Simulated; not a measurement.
**Surface bands of Mo(111), 13 layers**

Wanted: the surface levels of Mo(111), 13 layers, and its levels against the vacuum.

Program: an electronic-structure code. Level of theory: plane-wave DFT, PBE, built-in PAW, in the first sound run; inputs show where later runs differ. Results are calculated unless marked as measured.

**Measured values to reproduce.**

For Mo (clean (111) face, a compiled value), “Anisotropic work function of elemental crystals” (2019, arxiv:1902.07811) quotes earlier work: work function (clean (111) face, a compiled value) 4.52 eV.

### Step 1. Starting point

The cell holds 13 atoms: 13 Mo. Its edges and angles: a = 4.455 Å, b = 4.455 Å, c = 28.912 Å, α = 90.0°, β = 90.0°, γ = 60.0°. Vacuum lies along c.

### Step 2. Relaxing the slab

The structure is relaxed first, because levels and dipoles at a surface follow the positions of the outer atoms.

Contents of input.yaml:

```yaml
crystal:
  lattice:
    - [4.4547727215, 0.0, 0.0]
    - [2.2273863607, 3.8579463449, 0.0]
    - [0.0, 0.0, 28.9119200877]
  atoms:
    - { symbol: Mo, position: [0.0, 0.0, 0.3112902904] }
    - { symbol: Mo, position: [0.3333333333, 0.3333333333, 0.3427419087] }
    - { symbol: Mo, position: [0.6666666667, 0.6666666667, 0.3741935269] }
    - { symbol: Mo, position: [0.0, 0.0, 0.4056451452] }
    - { symbol: Mo, position: [0.3333333333, 0.3333333333, 0.4370967635] }
    - { symbol: Mo, position: [0.6666666667, 0.6666666667, 0.4685483817] }
    - { symbol: Mo, position: [0.0, 0.0, 0.5] }
    - { symbol: Mo, position: [0.3333333333, 0.3333333333, 0.5314516183] }
    - { symbol: Mo, position: [0.6666666667, 0.6666666667, 0.5629032365] }
    - { symbol: Mo, position: [0.0, 0.0, 0.5943548548] }
    - { symbol: Mo, position: [0.3333333333, 0.3333333333, 0.6258064731] }
    - { symbol: Mo, position: [0.6666666667, 0.6666666667, 0.6572580913] }
    - { symbol: Mo, position: [0.0, 0.0, 0.6887097096] }
kpoints:
  mp_grid: { grid: [12, 12, 1] }
hamiltonian:
  xc: pbe
scf:
  occupations: { method: fermi_dirac, width: 0.1 }
  convergence: { dr2_threshold: 1.0e-08 }
efield:
  axis: 3
  dipole_correction: true
  ramp_position: 0.97
  ramp_width: 0.06
relax:
  f_tol: 0.01
  max_steps: 60
  constraints: [{ sites: [3, 4, 5, 6, 7, 8, 9] }]
output:
  write_potential: true
  write_density: true
  volumetric_format: npy
```

Command:

```
$ dft run input.yaml --threads 4 --pin off --max-ram 12288MiB --backend cpu --events-out ev --progress --plain --runs-dir out
```

Numbers of over 12 decimals in the logs are rounded to 6 here.

The log of the run:

```text
Engine: dft, aarch64-unknown-linux-gnu
Pseudopotentials: kind: paw
Pseudopotential: Mo, paw, valence charge 14, recommended cutoff 420 eV (normal), Mo.paw
Functional definition: PBE
  parameter kappa = 0.804
  parameter beta = 0.066725
  exchange = pbe_x(kappa = kappa, mu = beta*pi^2/3)
  correlation = pbe_c(beta = beta)
Crystal: 13 atoms, lattice volume = 496.888 Å³
Basis set: ecut = 420 eV, 9751 PW (Γ), exchange–correlation on 60×60×400 points (8 copies of the dense FFT grid, shifted against one another)
Bands: 110, of which v1, the nominal top of the filled ones, is band 91 counted from 1 (90 counted from 0)
Symmetry: 6 space group operations
k-points: 19 of 144 (time reversal used)
Non-local potential: Mo, projectors of the file, l = 0: 3, l = 1: 2, l = 2: 2, l = 3: 1
PAW form: soft (Blöchl's): semilocal exchange-correlation on the pseudo side does not see the compensation charge
PAW one-centre angular grid: Mo, 590 points (default); XC on 64 Gauss nodes
Initial density: superposition of atomic densities (neutral atoms: chi_scale 0, normalization atom), corrected by the library's trained network
Initial wavefunctions: pseudopotential atomic-orbital guess
Functional: x = pbe(κ = 0.804, μ = 0.219515), c = pbe(β = 0.066725)
SCF iter   1: F=—  HF=-64421.350695 eV  |F-HF|=—  |Δ(HF+E_count)|=         —  Δρ=6.72e-3  dr2=1.93e0  ethr=1.77e-3  p=-0.000 e·Å  D=-4.36e-14 V/Å  ΔV_dip=0.00 eV  dr2_dipole=4.83e-10  V_vac-E_F(+/−)=3.65/3.65 eV  ⟨swp⟩=9.1  Hψ=10010  notcnv=0
efield: sawtooth ramp at fractional position 0.9700 (set: `efield.ramp_position`, or a place that a band, a saddle search or an elastic batch's reference lends), width 0.0600; the density the first Hamiltonian is built on has a dipole p = -0.000 e·Å; the dipole correction subtracts the counter field D = -4.36e-14 V/Å, which shifts the + side's vacuum level by +0.00 eV against the − side's; the planar-averaged density in the ramp window peaks in size at 3.2e-6 e/Å³
preconditioner: auto → LDOS  [metal: Δε(μ)=0.011 eV  Ē_g=3.792 eV  σ=0.100 eV  W_gap=0.03  n_scr=110 (ndim 8)  ℏωp=14.7 eV  f_vac=0.520  D(μ)=10.61/eV (n_scr^D=84)  β→1.0]
SCF iter   2: F=—  HF=-64421.323841 eV  |F-HF|=—  |Δ(HF+E_count)|=   2.69e-2  Δρ=4.11e-3  dr2=2.00e-1  ethr=1.06e-3  p=0.000 e·Å  D=2.11e-6 V/Å  ΔV_dip=-0.00 eV  dr2_dipole=1.27e-9  V_vac-E_F(+/−)=3.66/3.66 eV  ⟨swp⟩=2.2  Hψ=2612  notcnv=0
SCF iter   3: F=—  HF=-64421.309724 eV  |F-HF|=—  |Δ(HF+E_count)|=   1.41e-2  Δρ=1.90e-3  dr2=4.26e-2  ethr=1.10e-4  p=0.000 e·Å  D=5.79e-7 V/Å  ΔV_dip=-0.00 eV  dr2_dipole=1.35e-10  V_vac-E_F(+/−)=3.67/3.67 eV  ⟨swp⟩=2.0  Hψ=2816  notcnv=0
SCF iter   4: F=—  HF=-64421.305872 eV  |F-HF|=—  |Δ(HF+E_count)|=   3.85e-3  Δρ=2.21e-4  dr2=5.94e-4  ethr=2.34e-5  p=0.000 e·Å  D=5.55e-7 V/Å  ΔV_dip=-0.00 eV  dr2_dipole=1.85e-12  V_vac-E_F(+/−)=3.68/3.68 eV  ⟨swp⟩=2.0  Hψ=2725  notcnv=0
SCF iter   5: F=—  HF=-64421.305854 eV  |F-HF|=—  |Δ(HF+E_count)|=   1.79e-5  Δρ=1.16e-4  dr2=1.96e-4  ethr=3.26e-7  p=0.000 e·Å  D=4.85e-7 V/Å  ΔV_dip=-0.00 eV  dr2_dipole=2.31e-11  V_vac-E_F(+/−)=3.68/3.68 eV  ⟨swp⟩=3.0  Hψ=3422  notcnv=0
SCF iter   6: F=—  HF=-64421.305845 eV  |F-HF|=—  |Δ(HF+E_count)|=   9.18e-6  Δρ=4.57e-5  dr2=2.42e-5  ethr=1.08e-7  p=0.000 e·Å  D=3.52e-7 V/Å  ΔV_dip=-0.00 eV  dr2_dipole=6.60e-13  V_vac-E_F(+/−)=3.69/3.69 eV  ⟨swp⟩=2.0  Hψ=2515  notcnv=0
SCF iter   7: F=—  HF=-64421.305865 eV  |F-HF|=—  |Δ(HF+E_count)|=   2.02e-5  Δρ=1.19e-5  dr2=1.92e-6  ethr=1.33e-8  p=0.000 e·Å  D=2.08e-7 V/Å  ΔV_dip=-0.00 eV  dr2_dipole=4.27e-13  V_vac-E_F(+/−)=3.69/3.69 eV  ⟨swp⟩=2.2  Hψ=2833  notcnv=0
SCF iter   8: F=—  HF=-64421.306102 eV  |F-HF|=—  |Δ(HF+E_count)|=   2.36e-4  Δρ=5.75e-6  dr2=3.86e-7  ethr=1.05e-9  p=0.000 e·Å  D=9.45e-8 V/Å  ΔV_dip=-0.00 eV  dr2_dipole=3.75e-14  V_vac-E_F(+/−)=3.69/3.69 eV  ⟨swp⟩=2.5  Hψ=3309  notcnv=0
SCF iter   9: F=—  HF=-64421.306102 eV  |F-HF|=—  |Δ(HF+E_count)|=   1.31e-7  Δρ=2.13e-6  dr2=4.11e-8  ethr=2.12e-10  p=0.000 e·Å  D=3.64e-8 V/Å  ΔV_dip=-0.00 eV  dr2_dipole=1.70e-13  V_vac-E_F(+/−)=3.70/3.70 eV  ⟨swp⟩=2.8  Hψ=3779  notcnv=0
SCF iter  10: F=-64421.306102 eV  HF=-64421.306102 eV  |F-HF|=1.33e-8  |Δ(HF+E_count)|=   6.03e-8  Δρ=6.93e-7  dr2=2.97e-9  ethr=5.49e-12  p=0.000 e·Å  D=1.37e-8 V/Å  ΔV_dip=-0.00 eV  dr2_dipole=8.48e-14  V_vac-E_F(+/−)=3.70/3.70 eV  ⟨swp⟩=10.4  Hψ=15097  notcnv=0
SCF 1 converged in 10 iterations: F = -64421.306102 eV  dr2 = 2.97e-9
  greatest PAW one-centre occupation: 0.998 electrons in one spin orbital (limit 2), on the Mo atom at site 11 (counted from 0), in its partial waves of l = 0
relax step   1: F+E_penalty+E_count = -64421.30610189 eV  Δ(F+E_penalty+E_count) = +0.000e0 eV  max|allowed force component| = 2.021e0 eV/Å  Δτ_max = 0.0000 Å  (10 SCF iters, accepted)
Initial density: handed on by an earlier stage of this run
Initial wavefunctions: those handed on with the density
iter 1 solved again at ethr=5.36e-4 eV; its pass at ethr=3.10e-3 eV (dr2=9.75e-1 eV) is discarded
SCF iter   1: F=—  HF=-64421.975970 eV  |F-HF|=—  |Δ(HF+E_count)|=         —  Δρ=1.29e-2  dr2=1.01e0  ethr=5.36e-4  p=0.000 e·Å  D=1.37e-8 V/Å  ΔV_dip=-0.00 eV  dr2_dipole=3.70e-11  V_vac-E_F(+/−)=3.72/3.72 eV  ⟨swp⟩=1.9  Hψ=7421  notcnv=0
efield: sawtooth ramp at fractional position 0.9700 (set: `efield.ramp_position`, or a place that a band, a saddle search or an elastic batch's reference lends), width 0.0600; the density the first Hamiltonian is built on has a dipole p = 0.000 e·Å; the dipole correction subtracts the counter field D = 1.37e-8 V/Å, which shifts the + side's vacuum level by -0.00 eV against the − side's; the planar-averaged density in the ramp window peaks in size at 4.1e-6 e/Å³
preconditioner: auto → LDOS  [metal: Δε(μ)=0.019 eV  Ē_g=3.913 eV  σ=0.100 eV  W_gap=0.05  n_scr=110 (ndim 8)  ℏωp=14.7 eV  f_vac=0.531  D(μ)=9.74/eV (n_scr^D=70)  β→1.0]
SCF iter   2: F=—  HF=-64421.988850 eV  |F-HF|=—  |Δ(HF+E_count)|=   1.29e-2  Δρ=9.89e-3  dr2=1.22e0  ethr=5.36e-4  p=0.000 e·Å  D=6.91e-7 V/Å  ΔV_dip=-0.00 eV  dr2_dipole=7.94e-12  V_vac-E_F(+/−)=3.77/3.77 eV  ⟨swp⟩=3.8  Hψ=4458  notcnv=0
SCF iter   3: F=—  HF=-64421.880951 eV  |F-HF|=—  |Δ(HF+E_count)|=   1.08e-1  Δρ=3.32e-3  dr2=1.13e-1  ethr=5.36e-4  p=0.000 e·Å  D=5.06e-7 V/Å  ΔV_dip=-0.00 eV  dr2_dipole=3.91e-11  V_vac-E_F(+/−)=3.83/3.83 eV  ⟨swp⟩=2.8  Hψ=3577  notcnv=0
[...]
SCF iter  10: F=-64421.925264 eV  HF=-64421.925264 eV  |F-HF|=8.02e-9  |Δ(HF+E_count)|=   1.38e-8  Δρ=7.16e-7  dr2=4.46e-9  ethr=5.49e-12  p=-0.000 e·Å  D=-1.81e-9 V/Å  ΔV_dip=0.00 eV  dr2_dipole=1.05e-14  V_vac-E_F(+/−)=3.91/3.91 eV  ⟨swp⟩=7.9  Hψ=15262  notcnv=0
SCF 3 converged in 10 iterations: F = -64421.925264 eV  dr2 = 4.46e-9
  greatest PAW one-centre occupation: 0.998 electrons in one spin orbital (limit 2), on the Mo atom at site 0 (counted from 0), in its partial waves of l = 0
relax step   3: F+E_penalty+E_count = -64421.92526408 eV  Δ(F+E_penalty+E_count) = -5.488e-2 eV  max|allowed force component| = 3.351e-1 eV/Å  Δτ_max = 0.0951 Å  (10 SCF iters, accepted)
[...]
relax step   4: F+E_penalty+E_count = -64421.93392024 eV  Δ(F+E_penalty+E_count) = -8.656e-3 eV  max|allowed force component| = 2.427e-2 eV/Å  Δτ_max = 0.0245 Å  (9 SCF iters, accepted)
SCF iter   1: F=—  HF=-64421.933773 eV  |F-HF|=—  |Δ(HF+E_count)|=         —  Δρ=1.89e-4  dr2=8.72e-4  ethr=4.05e-6  p=0.000 e·Å  D=2.96e-9 V/Å  ΔV_dip=-0.00 eV  dr2_dipole=1.18e-15  V_vac-E_F(+/−)=3.92/3.92 eV  ⟨swp⟩=2.0  Hψ=3110  notcnv=0
efield: sawtooth ramp at fractional position 0.9700 (set: `efield.ramp_position`, or a place that a band, a saddle search or an elastic batch's reference lends), width 0.0600; the density the first Hamiltonian is built on has a dipole p = 0.000 e·Å; the dipole correction subtracts the counter field D = 2.96e-9 V/Å, which shifts the + side's vacuum level by -0.00 eV against the − side's; the planar-averaged density in the ramp window peaks in size at 4.1e-6 e/Å³
preconditioner: auto → LDOS  [metal: Δε(μ)=0.016 eV  Ē_g=3.950 eV  σ=0.100 eV  W_gap=0.04  n_scr=110 (ndim 8)  ℏωp=14.7 eV  f_vac=0.532  D(μ)=9.59/eV (n_scr^D=70)  β→1.0]
SCF iter   2: F=—  HF=-64421.933762 eV  |F-HF|=—  |Δ(HF+E_count)|=   1.11e-5  Δρ=9.95e-5  dr2=1.39e-4  ethr=4.79e-7  p=-0.000 e·Å  D=-4.24e-9 V/Å  ΔV_dip=0.00 eV  dr2_dipole=1.35e-13  V_vac-E_F(+/−)=3.92/3.92 eV  ⟨swp⟩=1.6  Hψ=2475  notcnv=0
SCF iter   3: F=—  HF=-64421.933739 eV  |F-HF|=—  |Δ(HF+E_count)|=   2.22e-5  Δρ=4.92e-5  dr2=2.83e-5  ethr=7.61e-8  p=0.000 e·Å  D=8.66e-9 V/Å  ΔV_dip=-0.00 eV  dr2_dipole=4.46e-16  V_vac-E_F(+/−)=3.92/3.92 eV  ⟨swp⟩=2.9  Hψ=3883  notcnv=0
SCF iter   4: F=—  HF=-64421.933798 eV  |F-HF|=—  |Δ(HF+E_count)|=   5.82e-5  Δρ=8.00e-6  dr2=7.52e-7  ethr=1.56e-8  p=0.000 e·Å  D=9.59e-10 V/Å  ΔV_dip=-0.00 eV  dr2_dipole=2.07e-13  V_vac-E_F(+/−)=3.92/3.92 eV  ⟨swp⟩=2.2  Hψ=2759  notcnv=0
SCF iter   5: F=—  HF=-64421.934019 eV  |F-HF|=—  |Δ(HF+E_count)|=   2.22e-4  Δρ=3.32e-6  dr2=9.36e-8  ethr=4.13e-10  p=0.000 e·Å  D=2.45e-9 V/Å  ΔV_dip=-0.00 eV  dr2_dipole=2.30e-13  V_vac-E_F(+/−)=3.92/3.92 eV  ⟨swp⟩=2.7  Hψ=3816  notcnv=0
SCF iter   6: F=—  HF=-64421.934019 eV  |F-HF|=—  |Δ(HF+E_count)|=   4.00e-8  Δρ=1.13e-6  dr2=1.27e-8  ethr=5.14e-11  p=0.000 e·Å  D=3.95e-9 V/Å  ΔV_dip=-0.00 eV  dr2_dipole=7.95e-14  V_vac-E_F(+/−)=3.92/3.92 eV  ⟨swp⟩=2.6  Hψ=3146  notcnv=0
SCF iter   7: F=-64421.934019 eV  HF=-64421.934019 eV  |F-HF|=2.43e-9  |Δ(HF+E_count)|=   1.14e-8  Δρ=4.02e-7  dr2=1.35e-9  ethr=5.49e-12  p=0.000 e·Å  D=1.18e-9 V/Å  ΔV_dip=-0.00 eV  dr2_dipole=4.82e-14  V_vac-E_F(+/−)=3.92/3.92 eV  ⟨swp⟩=10.1  Hψ=14145  notcnv=0
SCF 5 converged in 7 iterations: F = -64421.934019 eV  dr2 = 1.35e-9
relax step   5: F+E_penalty+E_count = -64421.93401950 eV  Δ(F+E_penalty+E_count) = -9.926e-5 eV  max|allowed force component| = 1.445e-3 eV/Å  Δτ_max = 0.0034 Å  (7 SCF iters, accepted)
NSCF: frozen V_eff on 19 k-points
the band table was solved once a step of the walk had ended and its energy, with any forces and stress, was formed, with the checks that follow a solve (9071 applications of the Hamiltonian). They found nothing against the state; the energy, forces and stress were not computed again (output.eigenvalues in the input reference)
WARN: The output density's exchange-correlation potential varies sharply where the density is thin. Do not read a vacuum level from v_tot or v_xc, or from such a field of the output density. On a cell that repeats whose density bears no net charge and no dipole along the vacuum's axis use v_es (v_loc + v_h of the components); under efield.dipole_correction with no amplitude use v_es + v_field, which holds any externa [...]
SCF converged after 7 iterations
Free energy (F): -64421.934019 eV
Harris-Foulkes:  -64421.934019 eV  (|F-HF|=2.43e-9)
Internal energy: -64421.614007 eV  (E = F + TS)
E sigma→0 (E₀):  -64421.774013 eV
Entropy (-TS):   -0.320013 eV (-24.616 meV/atom)
Fermi energy:    6.338496 eV
Dipole field:    D = -0.000000 V/Å  (p = -0.000001 e·Å, saw-weighted, corrected)
Work function:   Φ+ = 3.9226 eV   Φ− = 3.9226 eV
Levels:          The Fermi level and band energies are counted from a zero that moves with the ramp; work functions are not
--- Per-component energies (eV) ---
  E_band       = -3373.744108
  E_kinetic    = 5728.863214
  E_local      = -309756.601998  (includes V_loc(G=0)·N_el)
  E_nonlocal   = 1863.687352
  E_hartree    = 151817.001076
  E_xc         = -2379.537539
  E_vxc        = -2969.115539  (∫ρ·V_xc dr)
  E_paw        = -41618.625682  (= ΣΔE_a)
  E_vpaw       = -1874.585022  (= ΣTr[D̂ρ^β])
  E_aug_tail   = 0.000561  (compensation charges beyond the density's cutoff)
  E_efield     = 0.000000  (sawtooth field / dipole correction)
  E_vefield    = 0.000000  (∫n·V_field dr)
  E_ewald      = 129923.599008
  E_smearing   = -0.320013  (= −TS)
  E_closure    = -0.000000  (closes the sum)
  Σ components = -64421.934019   (vs F -64421.934019, Δ=0.00e0)
--- Forces (eV/Å), atoms counted from 1 ---
  atom   1  Mo     0.00000000    -0.00000000     0.00011095
  atom   2  Mo    -0.00000000     0.00000000    -0.00048451
  atom   3  Mo     0.00000000     0.00000000    -0.00144523
  atom   4  Mo    -0.00000000    -0.00000000    -0.08410612
  atom   5  Mo    -0.00000000     0.00000000    -0.45040421
  atom   6  Mo     0.00000000    -0.00000000    -0.20377266
  atom   7  Mo    -0.00000000     0.00000000     0.00000005
  atom   8  Mo    -0.00000000     0.00000000     0.20377287
  atom   9  Mo     0.00000000     0.00000000     0.45040410
  atom  10  Mo    -0.00000000     0.00000000     0.08410562
  atom  11  Mo     0.00000000    -0.00000000     0.00144541
  atom  12  Mo     0.00000000    -0.00000000     0.00048417
  atom  13  Mo    -0.00000000     0.00000000    -0.00011115
  max |Σ_I F_I| component: 6.92e-7 eV/Å
--- Band table (eV; the first three rows and the last of 19) ---
  k-point 0: bands = [... 87 lower, 5.1449, 5.1449, 5.3625, 5.6587, 6.4011, 7.3621, 7.6022, 7.6022, ... 15 higher]
  k-point 1: bands = [... 87 lower, 5.2443, 5.3349, 5.4525, 5.6845, 6.4245, 7.3312, 7.4307, 7.4953, ... 15 higher]
  k-point 2: bands = [... 87 lower, 5.4479, 5.7117, 5.7662, 5.8181, 6.5194, 7.0253, 7.1567, 7.3385, ... 15 higher]
  k-point 18: bands = [... 87 lower, 5.6863, 5.6863, 5.7161, 6.0663, 6.3665, 6.3665, 6.7588, 6.8958, ... 15 higher]
--- Relaxed structure (5 steps of the walk, 5 accepted, 0 SCFs on fresh bases) ---
  F+E_penalty+E_count = -64421.93401950 eV   max|allowed force component| = 1.445e-3 eV/Å
  atoms:
    - { symbol: Mo, position: [0, 0, 0.319703] }
    - { symbol: Mo, position: [0.333333, 0.333333, 0.345341] }
    - { symbol: Mo, position: [0.666667, 0.666667, 0.370986] }
    - { symbol: Mo, position: [0.0, 0.0, 0.405645] }
    - { symbol: Mo, position: [0.333333, 0.333333, 0.437097] }
    - { symbol: Mo, position: [0.666667, 0.666667, 0.468548] }
    - { symbol: Mo, position: [0.0, 0.0, 0.500000] }
    - { symbol: Mo, position: [0.333333, 0.333333, 0.531452] }
    - { symbol: Mo, position: [0.666667, 0.666667, 0.562903] }
    - { symbol: Mo, position: [0.0, 0.0, 0.594355] }
    - { symbol: Mo, position: [0.333333, 0.333333, 0.629014] }
    - { symbol: Mo, position: [0.666667, 0.666667, 0.654659] }
    - { symbol: Mo, position: [0, 0, 0.680297] }
```

Wall time 3.3 min (4 threads of Arm Neoverse V1, shared host); peak memory 1.7 GiB; 13 min of CPU time.

Step by step:

```csv
step,energy less that of the first step (eV),largest force component (eV/Å)
1,0.0000,2.0205
2,-0.5643,0.7030
3,-0.6192,0.3351
4,-0.6278,0.0243
5,-0.6279,0.0014
```

Forces are held to the 6 operations that the run works with; a distortion that breaks them can't arise in this run.

The atoms that moved most (Å):

```csv
atom,dx,dy,dz,length
Mo1,0.000,0.000,0.243,0.243
Mo13,0.000,0.000,-0.243,0.243
Mo3,0.000,0.000,-0.093,0.093
Mo11,0.000,0.000,0.093,0.093
Mo12,0.000,0.000,-0.075,0.075
Mo2,0.000,0.000,0.075,0.075
```

This step gave:

- energy at zero smearing: -64421.7740 eV
- work function, upper face: 3.923 eV

The relaxation took 5 steps and lowered the energy by 0.63 eV; the largest force on the free atoms ends at 0.0014 eV/Å.

The work function of the upper face is 3.92 eV.

[end of part 1 of 3]

[Logs are printed without paths, hosts, clocks, repeated set-up lines and the standing remarks that a program may print on its own settings, such as how far it seeks lower states.]

[Hosts, paths, dates, database ids (printed as entryN), source tags and the programs' standing remarks are cut or masked in the printed files.]

[Maps of the electrostatic potential energy from the program leave out the sawtooth potential of an applied field or a dipole correction, so their vacuum need not be flat; planar profiles and work functions include it.]
